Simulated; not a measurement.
# AlGaN2 (P-4m2): phonon inputs changed

Wanted: the effect of changed and faulty phonon settings on AlGaN2 (P-4m2).

Main program and level: unnamed code; DFT LDA, scalar-relativistic, plane waves, norm-conserving pseudopotentials.

This is a report of a sequence of runs, with most program output left out.

**1. Starting point**

Symmetry: P-4m2, No. 115, tetragonal system. Conventional cell: a = 3.111 Å, b = 3.111 Å, c = 4.379 Å, α = 90.00°, β = 90.00°, γ = 90.00°. Nearest to Al lie 4 N at 1.88 Å. Nearest to Ga lie 4 N at 1.93 Å. Nearest to N lie 2 Al at 1.88 Å and 2 Ga at 1.93 Å. Farther neighbours and most contacts between anions are not listed.

**2. Zone-centre response**

The cell comes from relaxations at this level that are not shown. The zone centre is the only wavevector solved here; it holds the modes that light can see, as far as symmetry allows. The response to a homogeneous field gives the Born charges and the dielectric tensor, and its change with displacement the Raman tensors.

input.yaml

```yaml
crystal:
  lattice:
    - [3.1113164584, 0.0, 0.0]
    - [0.0, 3.1113164584, 0.0]
    - [0.0, 0.0, 4.3790390907]
  atoms:
    - { symbol: Al, position: [0.5, 0.5, 0.5] }
    - { symbol: Ga, position: [0.0, 0.0, 0.0] }
    - { symbol: "N", position: [0.5, 0.0, 0.7396584395] }
    - { symbol: "N", position: [0.0, 0.5, 0.2603415605] }
kpoints:
  mp_grid: { grid: [8, 8, 4] }
hamiltonian:
  xc: lda
  pseudopotentials: { kind: nc }
scf:
  occupations: { method: fixed }
output:
  eigenvalues: true
phonons:
  method: dfpt
  dielectric: true
  rigid_motions: translations
  raman: true
```

Started as:

```bash
dft run input.yaml --threads 4 --pin off --max-ram 7168MiB --backend cpu --events-out ev --progress --plain --runs-dir out
```

Elapsed: 5.9 min, on 4 threads of Arm Neoverse N1, shared host; peak memory 1.7 GiB; 23 min of CPU time.

A gap read on the k-mesh alone can miss the band edges.

Numbers from this step:

```yaml
gap_on_the_k_mesh: 3.111 eV
volume_per_atom: 10.60 Å³
sum_rule_residual_before_enforcement: 2.15e-4 eV/Å²
miss_of_the_charge_sum_rule: 2.86e-4 e
estimated_error_of_the_dielectric_tensor: 0.01388
estimated_error_of_the_born_charges: 0.01432 e
point_group: -42m
highest_optical_mode_at_the_zone_centre_no_lo_to_term: 707.3 cm⁻¹
lowest_optical_zone_centre_mode: 260.0 cm⁻¹
mean_high_frequency_dielectric_constant: 5.050
largest_born_charge_third_of_the_trace: 2.569 e
mean_static_dielectric_constant: 9.060
top_of_the_zone_centre_spectrum_with_the_field: 833.0 cm⁻¹
```

Without the LO-TO term. Patterns of degenerate modes are one choice out of their space. Modes at Γ, with each element's share of the kinetic energy:

```csv
mode,frequency (cm⁻¹),symmetry,Al %,Ga %,N %
1,0.0,acoustic,22,56,22
2,0.0,acoustic,22,56,22
3,0.0,acoustic,22,56,22
4,260.0,E,47,35,18
5,260.0,E,47,35,18
6,444.8,B2,38,43,19
7,586.2,E,4,9,87
8,586.2,E,4,9,87
9,631.6,B2,40,1,59
10,684.2,E,27,0,73
11,684.2,E,27,0,73
12,707.3,A1,0,0,100
```

Displacements in mode 5 (260.0 cm⁻¹), the largest set to 1:
```
Al1  0.00  1.00  0.00
Ga2  0.00 -0.54  0.00
N3   0.00  0.86  0.00
N4   0.00 -0.10  0.00
```

Displacements in mode 12 (707.3 cm⁻¹), the largest set to 1:
```
Al1  0.00  0.00  0.00
Ga2  0.00  0.00  0.00
N3   0.00  0.00 -1.00
N4   0.00  0.00  1.00
```

Before it was imposed, the acoustic sum rule was missed by 2.1e-4 eV/Å² and the charge sum rule by 2.9e-4 e. Small misses are needed for a sound result but don't prove that mesh and cutoff are converged. The lowest optical mode is real, 260 cm⁻¹.

The log warns of the k mesh: “the force constants stand on the 8×8×4 k-mesh, whose period is 11.05 times the interband length at k = (0.0000, 0.0000, 0.0000), direct gap 3.111 eV, under 14: take them and everything formed from them as unconverged”.

**3. Test: one atom moved**

The change under test: one atom moved. Away from rest the second derivatives are not those of a minimum. Against the base run the input also has no field response, no Raman tensors and a cap on SCF iterations.

input.yaml, the sections that differ from step 2:

```yaml
crystal:
  lattice:
    - [3.1113164584, 0.0, 0.0]
    - [0.0, 3.1113164584, 0.0]
    - [0.0, 0.0, 4.3790390907]
  atoms:
    - { symbol: Al, position: [0.5257125886, 0.5, 0.5] }
    - { symbol: Ga, position: [0.0, 0.0, 0.0] }
    - { symbol: "N", position: [0.5, 0.0, 0.7396584395] }
    - { symbol: "N", position: [0.0, 0.5, 0.2603415605] }
scf:
  occupations: { method: fixed }
  max_iter: 100
phonons:
  method: dfpt
# kpoints, hamiltonian, output: as in step 2
```

Elapsed: 2 min, on 4 threads; peak memory 1 GiB.

The run finished. A setting was moved off its sound value on purpose, so it serves as a test and not as the result.

The fault put into the input: an atom off its rest position.

**4. Test: listed wavevectors**

The change under test: listed wavevectors. Wavevectors can be solved one by one, with no interpolation. Against the base run the input also has no field response and no Raman tensors.

input.yaml, the sections that differ from step 3:

```yaml
crystal:
  lattice:
    - [3.1113164584, 0.0, 0.0]
    - [0.0, 3.1113164584, 0.0]
    - [0.0, 0.0, 4.3790390907]
  atoms:
    - { symbol: Al, position: [0.5, 0.5, 0.5] }
    - { symbol: Ga, position: [0.0, 0.0, 0.0] }
    - { symbol: "N", position: [0.5, 0.0, 0.7396584395] }
    - { symbol: "N", position: [0.0, 0.5, 0.2603415605] }
scf:
  occupations: { method: fixed }
phonons:
  method: dfpt
  qpoints: [[0.5, 0, 0], [0.5, 0.5, 0], [0.25, 0, 0]]
# kpoints, hamiltonian, output: as in step 3
```

Wall time 6.1 min (4 threads); peak memory 1 GiB; 22 min of CPU time.

Numbers from this step:

| Item | Value |
| --- | --- |
| sum-rule residual before enforcement | 1.98e-4 eV/Å² |

Frequencies (cm⁻¹) solved at each listed wavevector; negative means imaginary. Points related by symmetry give equal rows. Frequencies by wavevector, by row:

```csv
q in reciprocal lattice units,mode 1,mode 2,mode 3,mode 4,mode 10,mode 11,mode 12
0.5 0 0,153.2,224.4,232.8,274.7,673,724.9,748.6
0.5 0.5 0,195.9,232.2,232.2,334.9,679.3,698,717.2
0.25 0 0,96.6,149.2,206,250.9,678.8,703.1,807.6
```

Without the LO-TO term. Patterns of degenerate modes are one choice out of their space. Modes at Γ, with each element's share of the kinetic energy:

(Unchanged from step 2.)

Solved one by one, the lowest modes are 153.2 cm⁻¹ at q = (0.5, 0, 0), 195.9 cm⁻¹ at q = (0.5, 0.5, 0) and 96.6 cm⁻¹ at q = (0.25, 0, 0).

**5. Summary of results**

| Item | Value |
| --- | --- |
| highest optical mode at the zone centre (no LO-TO term), base | 707 cm⁻¹ |
| lowest optical zone-centre mode, base | 260 cm⁻¹ |
| highest optical mode at the zone centre (no LO-TO term), listed wavevectors | 707 cm⁻¹ |
| lowest optical zone-centre mode, listed wavevectors | 260 cm⁻¹ |

**Reading.** With one atom moved the lowest optical mode at Γ goes from 260.0 to 258.2 cm⁻¹ and the highest from 707.3 to 779.4 cm⁻¹, and the result is not to be trusted. Solved one by one, the lowest modes are 153.2 cm⁻¹ at q = (0.5, 0, 0), 195.9 cm⁻¹ at q = (0.5, 0.5, 0) and 96.6 cm⁻¹ at q = (0.25, 0, 0). With the field response the log warns that the k mesh is coarse for the force constants too, so the frequencies may not be converged. These are harmonic frequencies at zero temperature: anharmonic shifts, linewidths and thermal expansion are left out.

[Logs are printed without paths, hosts, clocks, repeated set-up lines and the standing remarks that a program may print on its own settings, such as how far it seeks lower states.]

[Hosts, paths, dates, database ids (printed as entryN), source tags and the programs' standing remarks are cut or masked in the printed files.]
